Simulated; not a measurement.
# KCl (Fm-3m): N_Cl, q = −2, part 2 of 2

How does the lattice of KCl (Fm-3m) respond to N_Cl at charge −2, and which states lie at the filling edge? The model is a cell of 54 host atoms with 1 Cl taken out and 1 N put in.

Plane-wave PAW DFT, PBEsol; relaxation and single points of a defect supercell at fixed charge in a uniform background.

So far: The starting structure; Geometry, PBEsol.

## 3. Levels and charges at this geometry

Level of this step: plane-wave PAW DFT, PBEsol; single point of a charged defect supercell on the structure relaxed with PBEsol.

The relaxed structure is kept and the sampling changed to a 2×2×2 shifted mesh. This run also reports how far each state near the gap is spread, and the spin density at the nuclei.

The sampling is now a 2×2×2 shifted mesh.

Contents of qm2_M2.point/input.yaml:

```yaml
crystal:
  checkpoint: "../qm2_M2.relax.run"
  host: checkpoint
total_charge: -2
basis:
  ecutwfc: 420
  xc_grid: 2
hamiltonian:
  xc: pbesol
kpoints:
  mp_grid: { grid: [2, 2, 2], shift: [0.5, 0.5, 0.5] }
magnetization:
  spin_polarized: true
  initial_magnetization: 2
  spin_locking: { lock_magnetization: hard }
scf:
  occupations: { method: fermi_dirac, width: 0.01 }
  max_iter: 100
output:
  forces: true
  eigenvalues: true
  charged_corrections:
    epsilon: 2.38
    static_epsilon: 5.25
    defect_position: [0.5, 0.5, 0.5]
  eigenstates: { localisation: true }
  populations: true
  efg: {}
  band_densities: [{ bands: [v1, v1] }, { bands: [c1, c1] }]
  write_density: true
  write_potential: true
  volumetric_format: npy
checkpoint:
  read: "../qm2_M2.relax.run"
  write: "../qm2_M2.point.run"
  compress: false
  write_wavefunctions: false
  write_every: 100000
```

On the command line:

```
dft run input.yaml --threads 4 --pin off --max-ram 14131MiB --backend cpu --events-out ev --progress --plain --runs-dir out
```

Numbers of over 12 decimals in the logs are rounded to 6 here.

What it wrote:

```text
[...]
crystal.checkpoint: the structure is that of <dir>, a `relax` run, at its step 11: its result, under pbesol at a charge of -2 e; 54 atoms read, 0 with a starting moment; crystal.structure_sha256 for this input is
[...]
Crystal: 54 atoms, lattice volume = 1642.389 Å³
Basis set: ecut = 420 eV, 32143 PW (Γ), exchange–correlation on 180×180×180 points (8 copies of the dense FFT grid, shifted against one another)
Bands: 271, of which v1, the nominal top of the filled ones, is band 216 counted from 1 (215 counted from 0)
Symmetry: 1 space group operations
[...]
k-points: 4 of 8 (time reversal used)
[...]
Starting moments: Σ|m| = 2 μB on 54 of 54 sites; this step starts from the density that it was given
[...]
SCF iter   9: F=-68979.910740 eV  HF=-68979.910740 eV  |F-HF|=1.16e-10  |Δ(HF+E_count)|=   1.26e-8  Δρ=1.04e-7 (↑8.58e-8 ↓1.04e-7)  dr2=6.73e-10  dr2_m=2.10e-11  M=2.000 μB ∫|m|=2.072 μB  ethr=1.80e-12  ⟨swp⟩=7.4  Hψ=10179  notcnv=0
SCF 1 converged in 9 iterations: F = -68979.910740 eV  dr2 = 6.73e-10
[...]
SCF converged after 9 iterations
Stability checked in part: among states of this total moment the steps that led to this state did not find it unstable. No probe was made; neither looks for a lower state of another moment (fixed_total_moment; see scf.lower_state_search)
Magnetization: 2.0000 μB (217.0000 up, 215.0000 down)
Absolute magnetization: 2.0738 μB (∫|ρ↑−ρ↓|, with the PAW one-centre terms)
[...]
Per-site moments (μB) at R_I (Å): [(0.00574143, 1.290417), (0.00297555, 1.289628), (0.00489657, 1.277386), [... 51 left out ...]
Free energy (F): -68979.910740 eV
[...]
Internal energy: -68979.910740 eV  (E = F + TS)
E sigma→0 (E₀):  -68979.910740 eV
Fermi energy:    5.837862 (↑ 6.615252, ↓ 4.961308) eV
[...]
--- Forces (eV/Å), atoms counted from 1 ---
  atom   1  K     -0.00007043    -0.00111156    -0.00091826
  atom   2  Cl    -0.00108817     0.00158117     0.00112855
  [... 25 atoms left out ...]
  atom  28  N      0.00095038     0.00063100    -0.00001723
  atom  29  K      0.00125992     0.00061669    -0.01269544
  [... 2 atoms left out ...]
  atom  32  Cl     0.00167566     0.00412227    -0.00315104
  atom  33  K     -0.00291636    -0.00207802     0.00068484
  atom  34  Cl    -0.00622569     0.00101444     0.00086758
  atom  35  K      0.00640108     0.00413985    -0.00186951
  [... 8 atoms left out ...]
  atom  44  Cl     0.00381837     0.00057458    -0.00008640
  atom  45  K     -0.00725389    -0.00213289     0.00113541
  [... 1 atom left out ...]
  atom  47  K      0.00308079     0.00150924    -0.00103133
  [... 3 atoms left out ...]
  atom  51  K     -0.00202516    -0.00058678     0.01247568
  [... 3 atoms left out ...]
  max |Σ_I F_I| component: 2.31e-7 eV/Å
--- PAW observables at the nuclei: V_zz in 10²¹ V/m², potentials from the cell's mean, atoms counted from 1 ---
  [... 54 lines on atoms farther from the defect left out ...]
  atom  28  N  V_zz =   +11.385515   η = 0.0037   by run symmetry: allowed
            electrostatic potential = -511.786465 V   contact ρ = 1408.830813 e/Å³   contact ρ_s (e/Å³): all electrons +0.330450, valence +1.226182
  atom  29  K  V_zz =    -0.640532   η = 0.0240   by run symmetry: allowed
[...]
atom  32  Cl V_zz =    -0.486065   η = 0.0612   by run symmetry: allowed
[...]
atom  33  K  V_zz =    -1.877976   η = 0.1799   by run symmetry: allowed
[...]
atom  34  Cl V_zz =    -0.526270   η = 0.1631   by run symmetry: allowed
[...]
atom  35  K  V_zz =    -1.872993   η = 0.1828   by run symmetry: allowed
[...]
atom  44  Cl V_zz =    -0.493580   η = 0.0634   by run symmetry: allowed
[...]
atom  45  K  V_zz =    -1.879258   η = 0.1831   by run symmetry: allowed
[...]
atom  47  K  V_zz =    -1.861525   η = 0.1852   by run symmetry: allowed
[...]
atom  51  K  V_zz =    -0.632680   η = 0.0239   by run symmetry: allowed
[...]
--- Charged-cell corrections in eV (Makov–Payne, q = -2.000 e, ε = 2.380 of the electrons, 5.250 with the ions) ---
[...]
E_corr1          = +2.962232  (monopole, q²α_M/2εL)
  F Makov-Payne    = n/a  (the rows are of the electrons' constant alone; dft place-levels tells what screens the charge)
[...]
--- Band table (eV; the first three rows and the last of 8) ---
[...]
[... further k-points left out ...]
--- Löwdin populations: 54 sites ---
  site symbol       q [e]    m [muB]
     0      K      8.2843     0.0353
     1     Cl      7.7083     0.0059
  [... 25 atoms left out ...]
    27      N      6.2541     1.0061
    28      K      8.2462     0.0430
  [... 2 atoms left out ...]
    31     Cl      7.7070     0.0060
    32      K      8.2973     0.0128
    33     Cl      7.7070     0.0059
    34      K      8.2971     0.0127
  [... 8 atoms left out ...]
    43     Cl      7.7070     0.0060
    44      K      8.2970     0.0126
  [... 1 atom left out ...]
    46      K      8.2972     0.0127
  [... 3 atoms left out ...]
    50      K      8.2462     0.0430
  [... 3 atoms left out ...]
  spilling = 0.004280 (of n_electrons = 432.000000)
--- Band densities, each state counted as filled ---
  window                                       electrons  max residual (eV)  cut levels
  bands: [v1, v1]                    1.000000 + 1.000000             2.3e-4           0
  bands: [c1, c1]                    1.000000 + 1.000000             2.1e-4           0
```

Elapsed: 7.4 min, on 4 threads of Arm Neoverse V1, shared host; peak memory 8.1 GiB; 29 min of CPU time.

The column dr2 measures how far the density is from self-consistency, as an energy; F and HF (Harris–Foulkes) agree once it is small.

Under PBEsol at a 2×2×2 shifted mesh the largest force component on this structure is 0.01 eV/Å.

States next to the filling edge at the first k-point, on the run's own zero (eigenstates.tsv). The participation number counts the atoms that a state is spread over, of 54; bands count from 0.

```tsv
spin	band	energy (eV)	occupation	participation	largest share on	share
down	209	0.697	1.00	12.9	Cl50	0.17
down	210	0.742	1.00	18.0	Cl50	0.11
down	211	0.802	1.00	22.1	Cl18	0.07
down	212	0.815	1.00	15.3	Cl50	0.14
down	213	4.664	1.00	1.6	N28	0.79
down	214	4.669	1.00	1.6	N28	0.79
down	215	5.257	0.00	1.7	N28	0.75
down	216	6.089	0.00	53.7	K1	0.02
down	217	7.199	0.00	53.3	Cl2	0.02
down	218	7.450	0.00	50.3	K21	0.03
down	219	7.516	0.00	50.1	K31	0.03
up	211	0.797	1.00	22.1	Cl18	0.07
up	212	0.809	1.00	15.6	Cl50	0.14
up	213	3.186	1.00	1.4	N28	0.85
up	214	4.165	1.00	1.5	N28	0.82
up	215	4.167	1.00	1.5	N28	0.82
up	216	6.010	1.00	53.6	K1	0.02
up	217	7.120	0.00	53.4	Cl2	0.02
up	218	7.386	0.00	50.4	K21	0.03
up	219	7.452	0.00	50.3	K31	0.03
up	220	7.460	0.00	51.2	K25	0.03
up	221	7.579	0.00	45.5	K1	0.05
```

Under PBEsol at the first k-point of a 2×2×2 shifted mesh, the highest filled state is spin up, spread over 54 of 54 atoms, and the lowest empty one, 0.75 eV below it, is spin down, spread over 2 of 54 atoms.

Valence electrons by atom (Löwdin), nearest atoms first, with the excess over far atoms of the same element, which can also hold differences between inequivalent host sites (the log counts sites from 0):

```tsv
atom	distance from the centre (Å)	electrons	excess
N28	0.01	6.254	-
K51	2.58	8.246	-0.031
K29	2.60	8.246	-0.031
K35	2.85	8.297	0.020
K33	2.85	8.297	0.020
K45	2.86	8.297	0.019
K47	2.86	8.297	0.020
Cl32	4.43	7.707	-0.002
```

The largest moments in the atoms' spheres: N28 0.82, K51 0.02, K29 0.02, K1 0.01, K21 0.01, K19 0.01 μB.

Isotropic hyperfine couplings from the contact spin densities (Fermi contact term with core polarisation, no dipolar part), the largest:

```tsv
atom	isotope	distance from the centre (Å)	contact spin density (e/Å³)	A (MHz)
K51	39K	2.58	1.32	20.4
K29	39K	2.60	1.32	20.4
Cl2	35Cl	7.64	0.608	19.8
Cl54	35Cl	7.64	0.607	19.7
Cl36	35Cl	7.64	0.595	19.3
Cl20	35Cl	7.64	0.594	19.3
Cl4	35Cl	7.64	0.594	19.3
Cl8	35Cl	7.64	0.594	19.3
Cl52	35Cl	7.64	0.593	19.3
Cl48	35Cl	7.64	0.593	19.3
```

Spin density in the ac plane at fractional y = 0.500, through the centre, with atoms of Cl and N within 0.45 Å of it.

Ten even steps from '0' (0.00 e/Å³) to '9' (0.62 e/Å³), each cell a mean:
```
0000000000000000000000000000000000000
0000000000000000000000000000000000000
0000000000000000000000000000000000000
0000000000000000000000000000000000000
0000000000000000000000000000000000000
0000000000000000000000000000000000000
0000000000000000000000000000000000000
0000000000000000000000000000000000000
0000000000000000000000000000000000000
0000000000000000000000000000000000000
0000000000000001331000000000000000000
0000000000000001398630000000000000000
0000000000000000023872000000000000000
0000000000000000000011000000000000000
0000000000000000000000000000000000000
0000000000000000000000000000000000000
0000000000000000000000000000000000000
0000000000000000000000000000000000000
0000000000000000000000000000000000000
0000000000000000000000000000000000000
0000000000000000000000000000000000000
0000000000000000000000000000000000000
0000000000000000000000000000000000000
0000000000000000000000000000000000000
```
Columns run along a (13.2 Å), rows up along c (13.2 Å). Atoms in or near the plane, at fractional coordinates: Cl at (0.17, 0.17), Cl at (0.17, 0.50), Cl at (0.17, 0.84), Cl at (0.50, 0.16), N at (0.50, 0.50), Cl at (0.50, 0.84), Cl at (0.83, 0.17), Cl at (0.84, 0.50), Cl at (0.83, 0.83).

Electrostatic potential energy in the ac plane at fractional y = 0.500, through the centre, with atoms of Cl and N within 0.45 Å of it. With pseudopotentials it is smooth inside the atoms' cores, unlike the true potential.

Ten even steps from '0' (-46 eV) to '9' (8 eV), each cell a mean:
```
9999999999999999999999999999999999999
9999899999999999989999999999999999999
9997434799999998533689999999743589999
9998300169999999500048999999610037999
9999730038999999851027999999962005899
9999997678999999998778999999998667999
9999999999999999999999999999999999999
9999999999999999999999999999999999999
9999999999999999999999999999999999999
9999999999999999999999999999999999999
9997435799999999866999999999743589999
9998300269999999810179999999720027999
9999720048999999972149999999962005899
9999987678999999999889999999998667999
9999999999999999999999999999999999999
9999999999999999999999999999999999999
9999999999999999999999999999999999999
9999999999999999999999999999999999999
9998435799999998645799999999743689999
9998300169999999400159999999710037999
9999730038999999840017999999962005899
9999987678999999997558999999998657999
9999999999999999999999999999999999999
9999999999999999999999999999999999999
```
Columns run along a (13.2 Å; values clipped at the 3rd and 97th percentile), rows up along c (13.2 Å). Atoms in or near the plane, at fractional coordinates: Cl at (0.17, 0.17), Cl at (0.17, 0.50), Cl at (0.17, 0.84), Cl at (0.50, 0.16), N at (0.50, 0.50), Cl at (0.50, 0.84), Cl at (0.83, 0.17), Cl at (0.84, 0.50), Cl at (0.83, 0.83).

Valence density in the ac plane at fractional y = 0.500, through the centre, with atoms of Cl and N within 0.45 Å of it. It is the smooth field of the valence electrons, not physical close to the nuclei.

Ten even steps from '0' (0.0 e/Å³) to '9' (3.3 e/Å³), each cell a mean:
```
0000000000000000000000000000000000000
0000110000000000110000000000010000000
0002443200000001344210000001244310000
0001432420000001342341000000242242000
0000243441000000134452000000134353100
0000012221000000001221000000001232100
0000000000000000000000000000000000000
0000000000000000000000000000000000000
0000000000000000000000000000000000000
0000110000000000000000000000010000000
0002343100000000233200000000244310000
0001432420000000279730000000243242000
0000243441000000037841000000024353100
0000012321000000001221000000001232100
0000000000000000000000000000000000000
0000000000000000000000000000000000000
0000000000000000000000000000000000000
0000110000000000000000000000010000000
0002343100000001343200000000244310000
0001432420000001342431000000243242000
0000243441000000133352000000124353100
0000012321000000012331000000001232100
0000000000000000000000000000000000000
0000000000000000000000000000000000000
```
Columns run along a (13.2 Å), rows up along c (13.2 Å). Atoms in or near the plane, at fractional coordinates: Cl at (0.17, 0.17), Cl at (0.17, 0.50), Cl at (0.17, 0.84), Cl at (0.50, 0.16), N at (0.50, 0.50), Cl at (0.50, 0.84), Cl at (0.83, 0.17), Cl at (0.84, 0.50), Cl at (0.83, 0.83).

From the caveats of place-levels on the PBEsol run of this state at a 2×2×2 shifted mesh, each cut to its opening words:

- charge −2 (2 μB): it parts from the run that its charge is read beside by 2 carriers, of which the mean alone is read, by the spins about the atoms: that is narrow, but one of [...]
- charge −2 (2 μB): its alignment with the host at atomic sites is doubtful: the cell is too small to show whether the defect's potential has decayed: take a larger one
- charge −2 (2 μB): its moments are held at its close (magnetization.spin_locking), by a field of 0.591 eV a Bohr magneton, and its energy and levels are of the state that this [...]

## 4. Results

```
charge                                                                 : −2
total moment                                                           : 2.00 μB, locked in the input
energy over the lowest state of this charge, uncorrected               : 0.90 eV
energy gained in the first finished relaxation of this state as set up : 1.04 eV, from the randomly displaced start
largest displacement from the ideal sites                              : 0.53 Å
neighbours of N28                                                      : K 2.59, K 2.59, K 2.85, K 2.85, K 2.85, K 2.86 Å
move of N28 off its site                                               : 0.00 Å
highest filled state at the first k-point                              : spin up, spread over 54 of 54 atoms
lowest empty state at the first k-point                                : 0.75 eV below it, spin down, spread over 2 of 54 atoms
```

At charge −2 the cell relaxes by 1.04 eV from its start (a figure that depends in part on that start) in its first finished relaxation; after the last one (PBEsol) atoms stand up to 0.53 Å from the ideal sites; at the first k-point the highest filled state is spread over 54 of 54 atoms and the lowest empty one lies 0.75 eV below it. place-levels (PBEsol) holds charge −2 at 0 μB (lowest) and 2 μB (0.74 eV over the lowest), and puts (−1/−2) at 5.10 eV (with band filling) above the valence top, with a gap of 5.10 eV. Another run of this charge, with another spin or start, lies 0.90 eV lower under PBEsol at a 2×2×2 shifted mesh, so this is not the ground state. The energy fell by 1.045 eV from the randomly displaced start; against the sites as typed, K51 ends farthest off, by 0.53 Å, once the mean shift is taken out. What this leaves open: PBEsol makes the gap too small and tends to spread out bound carriers.

[Logs are printed without paths, hosts, clocks, repeated set-up lines and the standing remarks that a program may print on its own settings, such as how far it seeks lower states.]

[Hosts, paths, dates, database ids (printed as entryN), source tags and the programs' standing remarks are cut or masked in the printed files.]

[A defect's name tells the site on which it was built; relaxed atoms can leave that site.]

[For some hosts the program warned that the k-mesh of the response run may be too coarse for force constants and the static dielectric constant; such warnings are not shown here.]
